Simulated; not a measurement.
**ZnS (F-43m): modes against uniaxial strain along [110]**

Wanted: the shifts of the zone-centre modes of ZnS (F-43m) with strain.

Method: DFT LDA, scalar-relativistic, plane waves, PAW; PAW set soft_1.

The database entry behind the starting cell differs from later determinations by our own check (about 0.1 % short), so it need not match the best structure at ambient conditions.

### Step 1. The structure

Symmetry: F-43m, No. 216, cubic system. The conventional cell has a = 5.404 Å, b = 5.404 Å, c = 5.404 Å, α = 90.00°, β = 90.00°, γ = 90.00°. Nearest to S lie 4 Zn at 2.34 Å. Nearest to Zn lie 4 S at 2.34 Å. Farther neighbours and most contacts between anions are not listed.

Coordinates:

```cif
data_structure
_symmetry_space_group_name_H-M 'F-43m'
_symmetry_Int_Tables_number 216
_cell_length_a 5.4040
_cell_length_b 5.4040
_cell_length_c 5.4040
_cell_angle_alpha 90.000
_cell_angle_beta 90.000
_cell_angle_gamma 90.000
_cell_volume 157.81
loop_
_atom_site_label
_atom_site_type_symbol
_atom_site_symmetry_multiplicity
_atom_site_Wyckoff_symbol
_atom_site_fract_x
_atom_site_fract_y
_atom_site_fract_z
_atom_site_occupancy
S1 S 4 a 0.00000 0.00000 0.00000 1
Zn1 Zn 4 c 0.25000 0.25000 0.25000 1
```

### Step 2. Relaxation

Harmonic phonons are second derivatives at a point where the forces vanish, and they are wanted at zero stress, so atoms and cell are relaxed first.

The input, input.yaml:

```yaml
crystal:
  lattice:
    - [0.0, 2.702, 2.702]
    - [2.702, 0.0, 2.702]
    - [2.702, 2.702, 0.0]
  atoms:
    - { symbol: S, position: [0.0, 0.0, 0.0] }
    - { symbol: Zn, position: [0.75, 0.75, 0.75] }
kpoints:
  mp_grid: { grid: [10, 10, 10] }
hamiltonian:
  xc: lda
  pseudopotentials: { kind: paw, paw: { folder: soft_1 }, xc_functional: pbe }
scf:
  occupations: { method: gaussian, width: 0.02 }
output:
  forces: true
  stress: true
  eigenvalues: true
relax:
  adjacent_minimum: "off"
  f_tol: 0.005
  max_steps: 80
  cell: { stress_tol: 0.05 }
```

Run with:

```sh
$ dft run input.yaml --threads 4 --pin off --max-ram 10240MiB --backend cpu --events-out ev --progress --plain --runs-dir out
```

Numbers of over 12 decimals in the logs are rounded to 6 here.

The program printed:

```text
Engine: dft, aarch64-unknown-linux-gnu
Pseudopotentials: kind: paw
Pseudopotential: S, paw, valence charge 6, recommended cutoff 420 eV (normal), soft_1/S.paw
Pseudopotential: Zn, paw, valence charge 12, recommended cutoff 420 eV (normal), soft_1/Zn.paw
Functional definition: SPW92
  exchange = slater_x
  correlation = pw_c
Crystal: 2 atoms, lattice volume = 39.454 Å³
Basis set: ecut = 420 eV, 749 PW (Γ)
Bands: 13, of which v1, the nominal top of the filled ones, is band 9 counted from 1 (8 counted from 0)
Symmetry: 24 space group operations
Space group: F-43m (ITA 216), of the structure as read, at distance tolerance 3.4e-5 Å
k-points: 47 of 1000 (time reversal used)
Non-local potential: S, projectors of the file, l = 0: 2, l = 1: 2, l = 2: 1
Non-local potential: Zn, projectors of the file, l = 0: 2, l = 1: 2, l = 2: 3, l = 3: 1
PAW form: soft (Blöchl's): semilocal exchange-correlation on the pseudo side does not see the compensation charge
PAW frozen core: S, regenerated for the run's functional, and the local potential with it (the file was generated under x = pbe(κ = 0.804, μ = 0.219515), c = pbe(β = 0.066725))
PAW frozen core: Zn, regenerated for the run's functional, and the local potential with it (the file was generated under x = pbe(κ = 0.804, μ = 0.219515), c = pbe(β = 0.066725))
PAW one-centre angular grid: S, 110 points (default); XC on 64 Gauss nodes
PAW one-centre angular grid: Zn, 590 points (default); XC on 64 Gauss nodes
Initial density: superposition of atomic densities (chi_scale 0.1, normalization cell, long waves kept (reshape's long-wave potential 0.00 eV rms))
Initial wavefunctions: pseudopotential atomic-orbital guess
Functional: x = slater, c = lda
SCF iter   1: F=—  HF=-4117.509465 eV  |F-HF|=—  |Δ(HF+E_count)|=         —  Δρ=3.81e-2  dr2=3.36e-1  ethr=3.10e-3  ⟨swp⟩=6.5  Hψ=4482  notcnv=0
preconditioner: auto → none  [insulator: Δε(μ)=2.092 eV  Ē_g=12.511 eV  σ=0.020 eV  W_gap=1.00  n_scr=14 (ndim 8)  ℏωp=25.1 eV  f_vac=0.000  D(μ)=0.00/eV (n_scr^D=0)  ε∞_Penn≈5.0]
SCF iter   2: F=—  HF=-4117.425619 eV  |F-HF|=—  |Δ(HF+E_count)|=   8.38e-2  Δρ=1.42e-2  dr2=4.22e-2  ethr=1.87e-3  ⟨swp⟩=2.0  Hψ=1551  notcnv=0
SCF iter   3: F=—  HF=-4117.412497 eV  |F-HF|=—  |Δ(HF+E_count)|=   1.31e-2  Δρ=9.45e-3  dr2=1.72e-2  ethr=2.34e-4  ⟨swp⟩=2.0  Hψ=1185  notcnv=0
SCF iter   4: F=—  HF=-4117.408094 eV  |F-HF|=—  |Δ(HF+E_count)|=   4.40e-3  Δρ=2.09e-3  dr2=1.20e-3  ethr=9.58e-5  ⟨swp⟩=2.0  Hψ=1542  notcnv=0
SCF iter   5: F=—  HF=-4117.407970 eV  |F-HF|=—  |Δ(HF+E_count)|=   1.24e-4  Δρ=6.15e-4  dr2=8.33e-5  ethr=6.67e-6  ⟨swp⟩=2.4  Hψ=1074  notcnv=0
SCF iter   6: F=—  HF=-4117.407989 eV  |F-HF|=—  |Δ(HF+E_count)|=   1.82e-5  Δρ=9.31e-5  dr2=1.46e-6  ethr=4.63e-7  ⟨swp⟩=2.3  Hψ=1016  notcnv=0
SCF iter   7: F=-4117.407988 eV  HF=-4117.407988 eV  |F-HF|=1.41e-8  |Δ(HF+E_count)|=   1.21e-7  Δρ=8.63e-6  dr2=2.01e-8  ethr=5.56e-10  ⟨swp⟩=5.0  Hψ=3818  notcnv=0
SCF 1 converged in 7 iterations: F = -4117.407988 eV  dr2 = 2.01e-8
  greatest PAW one-centre occupation: 0.984 electrons in one spin orbital (limit 2), on the Zn atom at site 1 (counted from 0), in its partial waves of l = 2
relax step   1: F+E_penalty+E_count = -4117.40798838 eV  Δ(F+E_penalty+E_count) = +0.000e0 eV  max|allowed force component| = 1.943e-16 eV/Å  Δτ_max = 0.0000 Å  P = -4.555 GPa  Ω = 39.454 Å³  (7 SCF iters, dr2 threshold 1.00e-7 eV, accepted)
Crystal: 2 atoms, lattice volume = 38.079 Å³
Basis set: ecut = 420 eV, 725 PW (Γ)
Initial density: handed on by an earlier stage of this run
Initial wavefunctions: those handed on with the density
iter 1 solved again at ethr=6.43e-6 eV; its pass at ethr=3.10e-3 eV (dr2=1.16e-3 eV) is discarded
SCF iter   1: F=—  HF=-4117.437456 eV  |F-HF|=—  |Δ(HF+E_count)|=         —  Δρ=1.64e-3  dr2=1.12e-3  ethr=6.43e-6  ⟨swp⟩=2.0  Hψ=5284  notcnv=0
preconditioner: auto → none  [insulator: Δε(μ)=2.018 eV  Ē_g=12.301 eV  σ=0.020 eV  W_gap=1.00  n_scr=14 (ndim 8)  ℏωp=25.5 eV  f_vac=0.010  D(μ)=0.00/eV (n_scr^D=0)  ε∞_Penn≈5.3]
SCF iter   2: F=—  HF=-4117.437125 eV  |F-HF|=—  |Δ(HF+E_count)|=   3.31e-4  Δρ=6.39e-4  dr2=1.67e-4  ethr=6.21e-6  ⟨swp⟩=2.7  Hψ=1170  notcnv=0
SCF iter   3: F=—  HF=-4117.437091 eV  |F-HF|=—  |Δ(HF+E_count)|=   3.37e-5  Δρ=4.96e-4  dr2=4.81e-5  ethr=9.30e-7  ⟨swp⟩=2.0  Hψ=987  notcnv=0
SCF iter   4: F=—  HF=-4117.437075 eV  |F-HF|=—  |Δ(HF+E_count)|=   1.59e-5  Δρ=8.23e-5  dr2=1.80e-6  ethr=2.67e-7  ⟨swp⟩=2.1  Hψ=919  notcnv=0
SCF iter   5: F=-4117.437075 eV  HF=-4117.437075 eV  |F-HF|=2.14e-8  |Δ(HF+E_count)|=   3.29e-7  Δρ=2.27e-5  dr2=8.17e-8  ethr=1.11e-9  ⟨swp⟩=4.0  Hψ=2975  notcnv=0
SCF 2 converged in 5 iterations: F = -4117.437075 eV  dr2 = 8.17e-8
  greatest PAW one-centre occupation: 0.983 electrons in one spin orbital (limit 2), on the Zn atom at site 1 (counted from 0), in its partial waves of l = 2
relax step   2: F+E_penalty+E_count = -4117.43707469 eV  Δ(F+E_penalty+E_count) = -2.909e-2 eV  max|allowed force component| = 6.939e-17 eV/Å  Δτ_max = 0.0000 Å  P = -2.026 GPa  Ω = 38.079 Å³  energy of the carried Pulay correction = +4.901e-4 eV  (5 SCF iters, dr2 threshold 2.00e-7 eV, accepted)
Crystal: 2 atoms, lattice volume = 37.045 Å³
iter 1 solved again at ethr=4.54e-6 eV; its pass at ethr=3.10e-3 eV (dr2=8.18e-4 eV) is discarded
SCF iter   1: F=—  HF=-4117.443653 eV  |F-HF|=—  |Δ(HF+E_count)|=         —  Δρ=1.40e-3  dr2=7.64e-4  ethr=4.54e-6  ⟨swp⟩=2.0  Hψ=5320  notcnv=0
preconditioner: auto → none  [insulator: Δε(μ)=2.139 eV  Ē_g=12.442 eV  σ=0.020 eV  W_gap=1.00  n_scr=14 (ndim 8)  ℏωp=25.9 eV  f_vac=0.009  D(μ)=0.00/eV (n_scr^D=0)  ε∞_Penn≈5.3]
SCF iter   2: F=—  HF=-4117.443433 eV  |F-HF|=—  |Δ(HF+E_count)|=   2.20e-4  Δρ=5.64e-4  dr2=1.19e-4  ethr=4.24e-6  ⟨swp⟩=2.5  Hψ=1146  notcnv=0
SCF iter   3: F=—  HF=-4117.443408 eV  |F-HF|=—  |Δ(HF+E_count)|=   2.59e-5  Δρ=4.11e-4  dr2=3.20e-5  ethr=6.60e-7  ⟨swp⟩=2.0  Hψ=987  notcnv=0
SCF iter   4: F=—  HF=-4117.443397 eV  |F-HF|=—  |Δ(HF+E_count)|=   1.03e-5  Δρ=7.12e-5  dr2=1.32e-6  ethr=1.78e-7  ⟨swp⟩=2.1  Hψ=905  notcnv=0
SCF iter   5: F=-4117.443397 eV  HF=-4117.443397 eV  |F-HF|=2.07e-8  |Δ(HF+E_count)|=   1.55e-7  Δρ=1.87e-5  dr2=5.33e-8  ethr=1.11e-9  ⟨swp⟩=6.3  Hψ=3330  notcnv=0
SCF 3 converged in 5 iterations: F = -4117.443397 eV  dr2 = 5.33e-8
relax step   3: F+E_penalty+E_count = -4117.44339709 eV  Δ(F+E_penalty+E_count) = -6.322e-3 eV  max|allowed force component| = 5.435e-17 eV/Å  Δτ_max = 0.0000 Å  P = +0.243 GPa  Ω = 37.045 Å³  energy of the carried Pulay correction = +8.705e-4 eV  (5 SCF iters, dr2 threshold 2.00e-7 eV, accepted)
[...]
relax step   4: F+E_penalty+E_count = -4117.44343482 eV  Δ(F+E_penalty+E_count) = -3.773e-5 eV  max|allowed force component| = 2.660e-17 eV/Å  Δτ_max = 0.0000 Å  P = -0.011 GPa  Ω = 37.153 Å³  energy of the carried Pulay correction = +8.302e-4 eV  (4 SCF iters, dr2 threshold 1.48e-7 eV, accepted)
Initial wavefunctions: pseudopotential atomic-orbital guess (no wavefunctions were taken with the density)
iter 1 solved again at ethr=2.32e-7 eV; its pass at ethr=3.10e-3 eV (dr2=4.18e-5 eV) is discarded
SCF iter   1: F=—  HF=-4117.442610 eV  |F-HF|=—  |Δ(HF+E_count)|=         —  Δρ=1.22e-4  dr2=1.54e-6  ethr=2.32e-7  ⟨swp⟩=3.3  Hψ=6448  notcnv=0
preconditioner: auto → none  [insulator: Δε(μ)=2.119 eV  Ē_g=12.431 eV  σ=0.020 eV  W_gap=1.00  n_scr=14 (ndim 8)  ℏωp=25.8 eV  f_vac=0.014  D(μ)=0.00/eV (n_scr^D=0)  ε∞_Penn≈5.3]
SCF iter   2: F=—  HF=-4117.442610 eV  |F-HF|=—  |Δ(HF+E_count)|=   2.75e-7  Δρ=1.25e-4  dr2=2.39e-6  ethr=8.56e-9  ⟨swp⟩=2.0  Hψ=990  notcnv=0
SCF iter   3: F=—  HF=-4117.442612 eV  |F-HF|=—  |Δ(HF+E_count)|=   1.09e-6  Δρ=1.07e-4  dr2=2.46e-6  ethr=8.56e-9  ⟨swp⟩=2.0  Hψ=987  notcnv=0
SCF iter   4: F=—  HF=-4117.442610 eV  |F-HF|=—  |Δ(HF+E_count)|=   1.21e-6  Δρ=3.81e-6  dr2=2.62e-9  ethr=8.56e-9  ⟨swp⟩=2.0  Hψ=987  notcnv=0
SCF iter   5: F=—  HF=-4117.442610 eV  |F-HF|=—  |Δ(HF+E_count)|=  3.65e-10  Δρ=1.26e-6  dr2=1.74e-10  ethr=1.45e-11  ⟨swp⟩=2.0  Hψ=1036  notcnv=0
SCF iter   6: F=-4117.442610 eV  HF=-4117.442610 eV  |F-HF|=3.64e-12  |Δ(HF+E_count)|=  3.55e-11  Δρ=1.28e-7  dr2=1.77e-12  ethr=1.00e-12  ⟨swp⟩=6.6  Hψ=2933  notcnv=0
SCF 5 converged in 6 iterations: F = -4117.442610 eV  dr2 = 1.77e-12
relax step   5: F+E_penalty+E_count = -4117.44261035 eV  Δ(F+E_penalty+E_count) = +8.245e-4 eV  max|allowed force component| = 4.163e-17 eV/Å  Δτ_max = 0.0000 Å  P = -0.013 GPa  Ω = 37.153 Å³  stress off target by 1.30e-2 GPa  SCF on the basis re-selected at this cell (its energy is not comparable with the rows above)  (6 SCF iters)
basis re-selected at this cell: Δ(F+E_penalty+E_count) = +8.245e-4 eV, ΔP = -0.002 GPa vs the last step (what re-selecting the basis moved, of the pressure what is left beyond the Pulay correction that the steps carried, after the strain that the cell walked since its last selection, with what the two solves' SCF thresholds leave and, on support functions, any second-order correction that the steps lacked; it is no m [...]
SCF converged after 6 iterations
Free energy (F): -4117.442610 eV
Harris-Foulkes:  -4117.442610 eV  (|F-HF|=3.64e-12)
Internal energy: -4117.442610 eV  (E = F + TS)
E sigma→0 (E₀):  -4117.442610 eV
Fermi energy:    7.356606 eV
--- Per-component energies (eV) ---
  E_band       = 8.485699
  E_kinetic    = 255.847976
  E_local      = -2233.151904  (includes V_loc(G=0)·N_el)
  E_nonlocal   = 857.446237
  E_hartree    = 848.201192
  E_xc         = -166.838497
  E_vxc        = -135.718068  (∫ρ·V_xc dr)
  E_paw        = -2401.925805  (= ΣΔE_a)
  E_vpaw       = -432.340693  (= ΣTr[D̂ρ^β])
  E_aug_tail   = -0.000258  (compensation charges beyond the density's cutoff)
  E_ewald      = -1278.731892
  E_core_change = 1.710341  (= ΣΔE_core)
  E_smearing   = -0.000000  (= −TS)
  E_closure    = 0.000000  (closes the sum)
  Σ components = -4117.442610   (vs F -4117.442610, Δ=0.00e0)
--- Forces (eV/Å), atoms counted from 1 ---
  atom   1  S     -0.00000000    -0.00000000     0.00000000
  atom   2  Zn     0.00000000     0.00000000    -0.00000000
  max |Σ_I F_I| component: 2.08e-17 eV/Å
--- Stress (GPa, compression-positive) ---
       -0.013000      -0.000000      -0.000000
       -0.000000      -0.013000      -0.000000
       -0.000000      -0.000000      -0.013000
  P = ⅓ Tr σ = -0.0130 GPa (-0.130 kbar)
--- Band table (eV; the first three rows and the last of 47) ---
  k-point 0: bands = [... 5 lower, 0.1076, 6.2970, 6.2970, 6.2970, 8.4160, 12.4662, 12.4662, 12.4662]
  k-point 1: bands = [... 5 lower, 0.1059, 5.4422, 6.1863, 6.1863, 9.0502, 12.3935, 12.6515, 12.6515]
  k-point 2: bands = [... 5 lower, 0.1056, 3.9831, 5.9201, 5.9201, 9.6608, 12.7101, 13.0161, 13.0161]
  k-point 46: bands = [... 5 lower, 0.5599, 1.3271, 3.2442, 3.3322, 11.3858, 12.0512, 14.5971, 14.6987]
--- Relaxed structure (4 steps of the walk, 4 accepted, 1 SCFs on fresh bases) ---
  F+E_penalty+E_count = -4117.44261035 eV   max|allowed force component| = 4.163e-17 eV/Å   (the final SCF, on the basis selected at the relaxed cell)
  cell:  # Å, volume = 37.1531 Å³
    - [0, 2.648429, 2.648429]
    - [2.648429, 0, 2.648429]
    - [2.648429, 2.648429, 0]
  atoms:
    - { symbol: S, position: [0, 0, 0] }
    - { symbol: Zn, position: [0.750000, 0.750000, 0.750000] }
```

The job ended after 4.4 s (4 threads of Arm Neoverse V1, shared host; peak memory 0.34 GiB).

Relaxation path:

```
step  energy less that of the first step (eV)  largest force component (eV/Å)  pressure (GPa)  volume (Å³)
   1                                   0.0000                          0.0000           -4.55        39.45
   2                                  -0.0291                          0.0000           -2.03        38.08
   3                                  -0.0354                          0.0000            0.24        37.04
   4                                  -0.0354                          0.0000           -0.01        37.15
  5*                                  -0.0346                          0.0000           -0.01        37.15
```

Relaxation steps marked * repeat the geometry before them on a plane-wave basis chosen anew for their cell, so energy and pressure can jump there.

The run keeps the 24 symmetry operations that it works with, so distortions that break them were not tested.

```
conventional cell, symmetrised  before  after  change
                         a (Å)   5.404  5.297  -2.0 %
                         b (Å)   5.404  5.297  -2.0 %
                         c (Å)   5.404  5.297  -2.0 %
              volume (Å³/atom)   19.73  18.58  -5.8 %
```

The relaxed structure:

```xyz
2
Lattice="0.0000 2.6484 2.6484 2.6484 0.0000 2.6484 2.6484 2.6484 0.0000" Properties=species:S:1:pos:R:3 pbc="T T T"
S     0.0000    0.0000    0.0000
Zn    3.9726    3.9726    3.9726
```

Numbers from this step:

| Property | Result |
| --- | --- |
| pressure | -0.01300 GPa |
| gap on the k-mesh | 2.119 eV |
| volume per atom | 18.58 Å³ |

In this step the volume went from 19.73 to 18.58 Å³/atom.

### Step 3. Tight relaxation

Phonons need small forces and stress, so the relaxation is finished with tight tolerances on 12×12×12 k points.

input.yaml, the sections that differ from step 2:

```yaml
crystal:
  lattice:
    - [0.0, 2.6484291772, 2.6484291772]
    - [2.6484291772, 0.0, 2.6484291772]
    - [2.6484291772, 2.6484291772, 0.0]
  atoms:
    - { symbol: S, position: [0.0, 0.0, 0.0] }
    - { symbol: Zn, position: [0.75, 0.75, 0.75] }
kpoints:
  mp_grid: { grid: [12, 12, 12] }
scf:
  occupations: { method: fixed }
relax:
  adjacent_minimum: "off"
  f_tol: 0.001
  max_steps: 60
  cell: { stress_tol: 0.01 }
# hamiltonian, output: as in step 2
```

The program printed:

```text
[...]
Crystal: 2 atoms, lattice volume = 37.153 Å³
Basis set: ecut = 420 eV, 725 PW (Γ)
Bands: 13, of which v1, the nominal top of the filled ones, is band 9 counted from 1 (8 counted from 0)
Symmetry: 24 space group operations
[...]
k-points: 72 of 1728 (time reversal used)
[...]
k-point 71: bands = [... 5 lower, 0.5833, 1.3201, 3.1883, 3.2863, 11.8024, 12.4468, 14.0808, 14.2587]
--- Relaxed structure (2 steps of the walk, 2 accepted, 1 SCFs on fresh bases) ---
[...]
cell:  # Å, volume = 37.1501 Å³
    - [0, 2.648358, 2.648358]
    - [2.648358, 0, 2.648358]
    - [2.648358, 2.648358, 0]
  atoms:
    - { symbol: S, position: [0, 0, 0] }
    - { symbol: Zn, position: [0.75, 0.75, 0.75] }
[key lines of the parts left out:]
SCF converged after 6 iterations
Free energy (F): -4117.442650 eV
Fermi energy:    6.298101 eV
P = ⅓ Tr σ = -0.0059 GPa (-0.059 kbar)
```

Wall time 3.8 s (4 threads); peak memory 0.35 GiB.

Little changed from the start: no atom moved by 0.005 Å and no cell edge by 0.1 %.

Numbers from this step:

```
pressure : -0.005863 GPa
```

The forces vanish by symmetry and the pressure is -0.006 GPa, within the tolerances set. The cell now holds 18.58 Å³/atom.

(Continued in part 2 of 3.)

[Logs are printed without paths, hosts, clocks, repeated set-up lines and the standing remarks that a program may print on its own settings, such as how far it seeks lower states.]

[Hosts, paths, dates, database ids (printed as entryN), source tags and the programs' standing remarks are cut or masked in the printed files.]
